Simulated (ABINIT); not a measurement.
# Excitons of ZnSe (Stilleite) on ever denser meshes, part 3 of 3

Aim: follow the lowest exciton of ZnSe (Stilleite) as the mesh is refined.

ABINIT 10.8.3; PBE and many-body steps on it, plane waves. Known limits of the many-body steps: not at the basis limit; no spin-orbit coupling; coarse k mesh; bindings not settled in the k mesh.

So far. Step 10 (Empty states on the mesh, 8×8×8 mesh, 34 bands): On this mesh the gap is 1.288 eV. Step 11 (k mesh (8×8×8)): The lowest state lies at 1.812 eV, 0.196 eV under the direct gap.

## Step 12: Empty states on the mesh, 10×10×10 mesh, 34 bands

This step: DFT, PBE, plane waves, norm-conserving pseudopotentials.

run.abi

```
acell 3*1.0 Angstrom
rprim 
  -0.000000000000 2.833800000000 2.833800000000
  2.833800000000 -0.000000000000 2.833800000000
  2.833800000000 2.833800000000 0.000000000000
ntypat 2
znucl 30 34
natom 2
typat 1 2
xred 
  0.000000000000 0.000000000000 0.000000000000
  0.250000000000 0.250000000000 0.250000000000
pp_dirpath "pseudos"
pseudos "Zn.upf, Se.upf"
ecut 48
ngkpt 10 10 10
nshiftk 1
shiftk 0 0 0
kptopt 1
chksymbreak 0
iscf -2
irdden 1
istwfk *1
nband 34
nbdbuf 4
tolwfr 1e-09
nstep 60
prtvol 0
indata_prefix "in"
outdata_prefix "out"
tmpdata_prefix "tmp"
```

Started as:

```console
OMP_NUM_THREADS=1 mpirun -n 8 abinit run.abi > log
```

Numbers of over 12 decimals in the logs are rounded to 6 here.

The program printed:

```text
.Version 10.8.3 of ABINIT. v10.8.2 released Aug 2026.

 Symmetries : space group F-4 3 m (#216); Bravais cF (face-center cubic)
[... echo of the input left out ...]
== DATASET  1 ==================================================================
-   mpi_nproc: 8, omp_nthreads: 1 (-1 if OMP is not activated)

--- !DatasetInfo
iteration_state: {dtset: 1, }
dimensions: {natom: 2, nkpt: 47, mband: 34, nsppol: 1, nspinor: 1, nspden: 1, mpw: 4910, }
cutoff_energies: {ecut:  48.0, pawecutdg:  -1.0, }
[...]
-0.08738   -0.07385   -0.07385    0.15304    0.15304    0.15304    0.20039    0.36671
   0.36671    0.36671    0.51812    0.57540    0.57540    0.63314    0.63314    0.63314
   0.73727    1.11699
 prteigrs : prtvol=0 or 1, do not print more k-points.

== END DATASET(S) ==============================================================
================================================================================

 -outvars: echo values of variables after computation  --------
            nband          34
             nkpt          47
          spgroup         216
 [... the other variables as echoed above ...]

 Calculation completed.
```

It took 18 s on 8 MPI ranks of Arm Neoverse V1, shared host; peak memory 0.63 GiB; 2.3 min of CPU time.

Numbers from this step:

| Property | Result |
| --- | --- |
| gap | 1.288 eV |
| k of the valence top | 0, 0, 0 |
| k of the conduction bottom | 0, 0, 0 |
| least direct gap | 1.288 eV |
| k points computed | 47 |
| lowest point of the top converged band, above the valence top | 12.57 eV |

On this mesh the gap is 1.288 eV.

## Step 13: k mesh (10×10×10)

This step: Bethe-Salpeter equation on PBE with a scissors shift, plane waves, norm-conserving pseudopotentials.

run.abi: that of step 12 with these lines changed.

```diff
@@ -20,10 +20,21 @@
 chksymbreak 0
-iscf -2
+istwfk *1
+occopt 1
+irdwfk 1
+optdriver 99
+bs_calctype 1
+mbpt_sciss 0.720 eV
+bs_loband 20
+nband 23
+bs_exchange_term 1
+bs_coulomb_term 21
+bs_coupling 0
+bs_algorithm 1
+bs_freq_mesh 0 5 0.05 eV
+zcut 0.1 eV
+ecuteps 3
+ecutwfn 24
+inclvkb 2
+mdf_epsinf 7.39
 irdden 1
-istwfk *1
-nband 34
-nbdbuf 4
-tolwfr 1e-09
-nstep 60
-prtvol 0
 indata_prefix "in"
```

The program printed:

```text
.Version 10.8.3 of ABINIT. v10.8.2 released Aug 2026.

 Symmetries : space group F-4 3 m (#216); Bravais cF (face-center cubic)
[... echo of the input left out ...]
== DATASET  1 ==================================================================
-   mpi_nproc: 8, omp_nthreads: 1 (-1 if OMP is not activated)

--- !DatasetInfo
iteration_state: {dtset: 1, }
dimensions: {natom: 2, nkpt: 47, mband: 23, nsppol: 1, nspinor: 1, nspden: 1, mpw: 1759, }
cutoff_energies: {ecut:  24.0, pawecutdg:  -1.0, }
[...]
Writing KS-RPA macroscopic dielectric function without local fields to file: out_RPA_NLF_MDF
 Writing GW-RPA macroscopic dielectric function without local fields to file: out_GW_NLF_MDF
 Writing EXC Macroscopic dielectric function to file: out_EXC_MDF

== END DATASET(S) ==============================================================
================================================================================

 -outvars: echo values of variables after computation  --------
           etotal      0.0000000000E+00
            nband          23
             nkpt          47
          spgroup         216
 [... the other variables as echoed above ...]

 Calculation completed.
```

Run time: 3.7 min. Hardware: 8 MPI ranks; peak memory 2 GiB.

Numbers from this step:

```
direct gap of the transition levels                            : 2.009 eV
transitions in the window                                      : 3000
first strong exciton (over a fiftieth of the strongest listed) : 1.851 eV
lowest state                                                   : 1.851 eV
binding of the lowest state below the direct gap               : 0.1580 eV
Coulomb term of one mesh cell                                  : 0.1550 eV
```

The binding is 1.0 times the screened Coulomb term of one mesh cell (0.15 eV), so it is not shown settled.

The lowest state lies at 1.851 eV, 0.158 eV under the direct gap.

Mean over the three Cartesian directions of q; broadening 0.1 eV; transition window only. Limits: finite bands, cutoff and mesh; no spin-orbit coupling; exciton not shown settled in the k mesh. Table of ε₂ by photon energy; read off at these points:

```csv
photon energy (eV),BSE,no electron-hole interaction,"Kohn-Sham, no shift"
0.00,0,0,0
0.15,0.0097,0.0068,0.0158
0.25,0.0164,0.0115,0.0271
0.40,0.027,0.0188,0.0463
0.55,0.0387,0.0267,0.0711
0.70,0.0523,0.0355,0.108
0.80,0.0629,0.0423,0.146
0.95,0.0826,0.0541,0.256
1.10,0.110,0.0692,0.604
1.20,0.135,0.0822,1.42
1.35,0.195,0.110,1.84
1.50,0.322,0.155,0.611
1.60,0.518,0.210,0.447
1.75,1.59,0.399,0.457
1.85,3.09,0.777,0.595
1.90,2.54,1.20,0.733
2.05,0.843,2.15,2.04
2.15,0.616,0.954,4.11
2.30,0.645,0.476,1.67
2.45,1.09,0.454,1.10
2.55,2.11,0.566,1.51
2.70,5.75,1.18,2.30
2.85,2.11,3.86,3.50
2.95,1.51,2.85,3.46
3.10,2.19,1.18,3.24
3.25,3.51,1.37,4.33
3.40,5.40,2.33,7.43
3.50,5.14,2.75,7.20
3.65,5.07,3.38,6.09
3.80,7.99,3.48,5.02
3.90,11.3,3.13,5.86
4.05,8.73,6.69,8.52
4.20,5.54,7.03,8.71
4.30,5.09,7.71,7.05
4.45,7.58,4.61,5.60
4.60,9.89,5.85,4.80
4.75,6.92,8.10,5.54
4.85,5.19,9.76,7.54
5.00,4.58,7.38,10.9
```

The window of bands is narrower than in the first exciton run, so this row is not like for like with it.

## Step 14: Empty states on the mesh, 12×12×12 mesh, 34 bands

This step: DFT, PBE, plane waves, norm-conserving pseudopotentials.

run.abi

```
acell 3*1.0 Angstrom
rprim 
  -0.000000000000 2.833800000000 2.833800000000
  2.833800000000 -0.000000000000 2.833800000000
  2.833800000000 2.833800000000 0.000000000000
ntypat 2
znucl 30 34
natom 2
typat 1 2
xred 
  0.000000000000 0.000000000000 0.000000000000
  0.250000000000 0.250000000000 0.250000000000
pp_dirpath "pseudos"
pseudos "Zn.upf, Se.upf"
ecut 48
ngkpt 12 12 12
nshiftk 1
shiftk 0 0 0
kptopt 1
chksymbreak 0
iscf -2
irdden 1
istwfk *1
nband 34
nbdbuf 4
tolwfr 1e-09
nstep 60
prtvol 0
indata_prefix "in"
outdata_prefix "out"
tmpdata_prefix "tmp"
```

The program printed:

```text
.Version 10.8.3 of ABINIT. v10.8.2 released Aug 2026.

 Symmetries : space group F-4 3 m (#216); Bravais cF (face-center cubic)
[... echo of the input left out ...]
== DATASET  1 ==================================================================
-   mpi_nproc: 8, omp_nthreads: 1 (-1 if OMP is not activated)

--- !DatasetInfo
iteration_state: {dtset: 1, }
dimensions: {natom: 2, nkpt: 72, mband: 34, nsppol: 1, nspinor: 1, nspden: 1, mpw: 4910, }
cutoff_energies: {ecut:  48.0, pawecutdg:  -1.0, }
[...]
-0.08738   -0.07385   -0.07385    0.15304    0.15304    0.15304    0.20039    0.36671
   0.36671    0.36671    0.51812    0.57540    0.57540    0.63314    0.63314    0.63314
   0.73727    1.11699
 prteigrs : prtvol=0 or 1, do not print more k-points.

== END DATASET(S) ==============================================================
================================================================================

 -outvars: echo values of variables after computation  --------
            nband          34
             nkpt          72
          spgroup         216
 [... the other variables as echoed above ...]

 Calculation completed.
```

It took 25 s on 8 MPI ranks; peak memory 0.7 GiB; 3.4 min of CPU time.

Numbers from this step:

```yaml
gap: 1.288 eV
k_of_the_valence_top: 0, 0, 0
k_of_the_conduction_bottom: 0, 0, 0
least_direct_gap: 1.288 eV
k_points_computed: 72
lowest_point_of_the_top_converged_band_above_the_valence_top: 12.58 eV
```

On this mesh the gap is 1.288 eV.

## Step 15: k mesh (12×12×12)

This step: Bethe-Salpeter equation on PBE with a scissors shift, plane waves, norm-conserving pseudopotentials.

run.abi: that of step 14 with these lines changed.

```diff
@@ -20,10 +20,21 @@
 chksymbreak 0
-iscf -2
+istwfk *1
+occopt 1
+irdwfk 1
+optdriver 99
+bs_calctype 1
+mbpt_sciss 0.720 eV
+bs_loband 20
+nband 23
+bs_exchange_term 1
+bs_coulomb_term 21
+bs_coupling 0
+bs_algorithm 1
+bs_freq_mesh 0 5 0.05 eV
+zcut 0.1 eV
+ecuteps 3
+ecutwfn 24
+inclvkb 2
+mdf_epsinf 7.39
 irdden 1
-istwfk *1
-nband 34
-nbdbuf 4
-tolwfr 1e-09
-nstep 60
-prtvol 0
 indata_prefix "in"
```

The program printed:

```text
.Version 10.8.3 of ABINIT. v10.8.2 released Aug 2026.

 Symmetries : space group F-4 3 m (#216); Bravais cF (face-center cubic)
[... echo of the input left out ...]
== DATASET  1 ==================================================================
-   mpi_nproc: 8, omp_nthreads: 1 (-1 if OMP is not activated)

--- !DatasetInfo
iteration_state: {dtset: 1, }
dimensions: {natom: 2, nkpt: 72, mband: 23, nsppol: 1, nspinor: 1, nspden: 1, mpw: 1759, }
cutoff_energies: {ecut:  24.0, pawecutdg:  -1.0, }
[...]
Writing KS-RPA macroscopic dielectric function without local fields to file: out_RPA_NLF_MDF
 Writing GW-RPA macroscopic dielectric function without local fields to file: out_GW_NLF_MDF
 Writing EXC Macroscopic dielectric function to file: out_EXC_MDF

== END DATASET(S) ==============================================================
================================================================================

 -outvars: echo values of variables after computation  --------
           etotal      0.0000000000E+00
            nband          23
             nkpt          72
          spgroup         216
 [... the other variables as echoed above ...]

 Calculation completed.
```

Run time: 14 min. Hardware: 8 MPI ranks; peak memory 3.1 GiB.

This step gave:

| Property | Result |
| --- | --- |
| direct gap of the transition levels | 2.009 eV |
| transitions in the window | 5184 |
| first strong exciton (over a fiftieth of the strongest listed) | 1.877 eV |
| lowest state | 1.877 eV |
| binding of the lowest state below the direct gap | 0.1320 eV |
| Coulomb term of one mesh cell | 0.1291 eV |

The binding is 1.0 times the screened Coulomb term of one mesh cell (0.13 eV), so it is not shown settled.

The lowest state lies at 1.877 eV, 0.132 eV under the direct gap.

The ε₂ has structure finer than the step of the table below, so its rows give means over 0.2 eV, whole bins alone (the curve runs from 0 to 5 eV). Peaks (eV: height): BSE 1.90: 1.91, 2.55: 4.20, 3.75: 9.07, 4.30: 9.58; no electron-hole interaction 2.70: 2.92, 3.95: 6.49, 4.65: 8.98; Kohn-Sham, no shift 1.95: 2.84, 3.20: 6.34, 3.95: 9.08, 4.65: 8.12, 4.95: 7.77.

Mean over the three Cartesian directions of q; broadening 0.1 eV; transition window only. Limits: finite bands, cutoff and mesh; no spin-orbit coupling; exciton not shown settled in the k mesh. Table of ε₂ by photon energy; means over each step:

| photon energy (eV) | BSE | no electron-hole interaction | Kohn-Sham, no shift |
| --- | --- | --- | --- |
| 0.2 | 0.0118 | 0.00831 | 0.0181 |
| 0.4 | 0.0243 | 0.0170 | 0.0389 |
| 0.6 | 0.0383 | 0.0266 | 0.0666 |
| 0.8 | 0.0553 | 0.0378 | 0.114 |
| 1.0 | 0.0778 | 0.0516 | 0.245 |
| 1.2 | 0.111 | 0.0706 | 0.928 |
| 1.4 | 0.174 | 0.101 | 0.873 |
| 1.6 | 0.359 | 0.164 | 0.468 |
| 1.8 | 1.31 | 0.408 | 1.07 |
| 2.0 | 1.11 | 1.20 | 2.32 |
| 2.2 | 0.713 | 0.580 | 1.33 |
| 2.4 | 2.01 | 0.567 | 1.72 |
| 2.6 | 3.10 | 1.84 | 2.07 |
| 2.8 | 1.90 | 1.80 | 2.59 |
| 3.0 | 2.60 | 1.52 | 2.93 |
| 3.2 | 3.24 | 1.92 | 5.76 |
| 3.4 | 4.29 | 2.12 | 5.36 |
| 3.6 | 5.49 | 2.67 | 5.60 |
| 3.8 | 8.64 | 3.99 | 8.19 |
| 4.0 | 7.37 | 5.98 | 7.87 |
| 4.2 | 8.33 | 5.05 | 6.29 |
| 4.4 | 8.87 | 6.80 | 5.75 |
| 4.6 | 6.36 | 8.57 | 7.26 |
| 4.8 | 5.26 | 6.75 | 6.78 |

The window of bands is narrower than in the first exciton run, so this row is not like for like with it.

## Step 16: Triplet (no exchange term)

run.abi: that of step 15 with these lines changed.

```diff
@@ -15,3 +15,3 @@
 ecut 48
-ngkpt 12 12 12
+ngkpt 4 4 4
 nshiftk 1
@@ -27,5 +27,5 @@
 bs_loband 20
-nband 23
-bs_exchange_term 1
-bs_coulomb_term 21
+nband 24
+bs_exchange_term 0
+bs_coulomb_term 11
 bs_coupling 0
@@ -37,4 +37,3 @@
 inclvkb 2
-mdf_epsinf 7.39
-irdden 1
+irdscr 1
 indata_prefix "in"
```

The program printed:

```text
.Version 10.8.3 of ABINIT. v10.8.2 released Aug 2026.

 Symmetries : space group F-4 3 m (#216); Bravais cF (face-center cubic)
[... echo of the input left out ...]
== DATASET  1 ==================================================================
-   mpi_nproc: 8, omp_nthreads: 1 (-1 if OMP is not activated)

--- !DatasetInfo
iteration_state: {dtset: 1, }
dimensions: {natom: 2, nkpt: 8, mband: 24, nsppol: 1, nspinor: 1, nspden: 1, mpw: 1759, }
cutoff_energies: {ecut:  24.0, pawecutdg:  -1.0, }
[...]
Writing KS-RPA macroscopic dielectric function without local fields to file: out_RPA_NLF_MDF
 Writing GW-RPA macroscopic dielectric function without local fields to file: out_GW_NLF_MDF
 Writing EXC Macroscopic dielectric function to file: out_EXC_MDF

== END DATASET(S) ==============================================================
================================================================================

 -outvars: echo values of variables after computation  --------
           etotal      0.0000000000E+00
            nband          24
             nkpt           8
          spgroup         216
 [... the other variables as echoed above ...]

 Calculation completed.
```

It took 5.1 s on 8 MPI ranks; peak memory 0.64 GiB.

The lowest triplet lies at 1.784 eV; without spin-orbit coupling triplets are dark, so no spectrum is read.

## Step 17: The runs together

Times are wall times on 8 MPI ranks of Arm Neoverse V1, shared host, good to a factor of about two.

```
                       run      mesh  transitions  broadening (eV)  direct gap (eV)  lowest state (eV)  binding (eV)  mesh cell's term (eV)  tallest peak (eV)  height     time
                  excitons     4×4×4          384              0.1            2.009              1.802         0.207                  0.212               3.65    50.2    5.1 s
           model screening     4×4×4          192              0.1            2.009              1.637         0.372                  0.387               3.50    47.8    3.5 s
            k mesh (6×6×6)     6×6×6          648              0.1            2.009              1.750         0.259                  0.258               3.80    17.8     10 s
            k mesh (8×8×8)     8×8×8         1536              0.1            2.009              1.812         0.196                  0.194               3.70    13.8     50 s
         k mesh (10×10×10)  10×10×10         3000              0.1            2.009              1.851         0.158                  0.155               3.90    11.3  3.7 min
         k mesh (12×12×12)  12×12×12         5184              0.1            2.009              1.877         0.132                  0.129               4.30    9.58   14 min
triplet (no exchange term)     4×4×4          384              0.1            2.009              1.784         0.225                  0.212                  -       -    5.1 s
```

## Step 18: Summary of results

```json
{
 "excitons": "lowest state 1.802 eV (not settled in the k mesh)",
 "model screening": "lowest state 1.637 eV (not settled in the k mesh)",
 "k mesh (6×6×6)": "lowest state 1.750 eV (not settled in the k mesh)",
 "k mesh (8×8×8)": "lowest state 1.812 eV (not settled in the k mesh)",
 "k mesh (10×10×10)": "lowest state 1.851 eV (not settled in the k mesh)",
 "k mesh (12×12×12)": "lowest state 1.877 eV (not settled in the k mesh)",
 "triplet (no exchange term)": "lowest state 1.784 eV (not settled in the k mesh)"
}
```

On the 4×4×4 mesh the lowest exciton lies at 1.802 eV, 0.207 eV below the direct gap; one cell of the mesh carries a screened Coulomb term of 0.21 eV, so this binding is not shown settled. Between the two densest meshes the binding falls by 1.00 of the fall in the mesh cell's term (the screened Coulomb energy of a charge repeated on the supercell that the mesh stands for). The binding is still 1.0 times that term, so the mesh does not resolve the exciton and no limit can be drawn. Model screening, against «excitons (4×4×4)»: the lowest state moves by −0.164 eV (keys changed: nband, bs_coulomb_term, irdscr, mdf_epsinf and irdden). k mesh (6×6×6), against «model screening (4×4×4)»: the lowest state moves by +0.113 eV (keys changed: ngkpt). k mesh (8×8×8), against «k mesh (6×6×6)»: the lowest state moves by +0.062 eV (keys changed: ngkpt). k mesh (10×10×10), against «k mesh (8×8×8)»: the lowest state moves by +0.038 eV (keys changed: ngkpt). k mesh (12×12×12), against «k mesh (10×10×10)»: the lowest state moves by +0.026 eV (keys changed: ngkpt). Triplet (no exchange term), against «excitons (4×4×4)»: the lowest state moves by −0.017 eV (keys changed: bs_exchange_term). Triplets are dark. A rigid shift treats all transitions alike. In the G0W0 table the openings from the upper filled bands to the empty bands at the same k run from +0.72 to +0.90 eV (median +0.90), where the shift is +0.72 eV, so peaks stand off by such differences. Lines within a few meV of each other can be one level split by numerical noise, or distinct levels. Screening is static and electronic alone, and only transitions inside the band window count. The 4×4×4 mesh is coarse for this cell, which bears on the long-range parts of exchange and screening. The many-body steps are scalar-relativistic: spin-orbit coupling is not in them.

[Paths, hosts, dates, memory and timing lines, banners, echoed tables and standing remarks are left out of the program output.]

[Logs are printed without paths, hosts, clocks, repeated set-up lines and the standing remarks that a program may print on its own settings, such as how far it seeks lower states.]

[Runs of the session that timed out or met a known fault of the program may be left out.]

[Hosts, paths, dates, database ids (printed as entryN), source tags and the programs' standing remarks are cut or masked in the printed files.]

[G0W0 gaps are taken among the corrected bands and points alone; a level outside them can change the order at an edge.]

[Where the unnamed code stands beside ABINIT at settings called matched, ABINIT's density can come from a denser mesh and the files from another edition; pairs whose starting gaps differed by over 0.03 eV were left out, so agreement reads better than it is.]
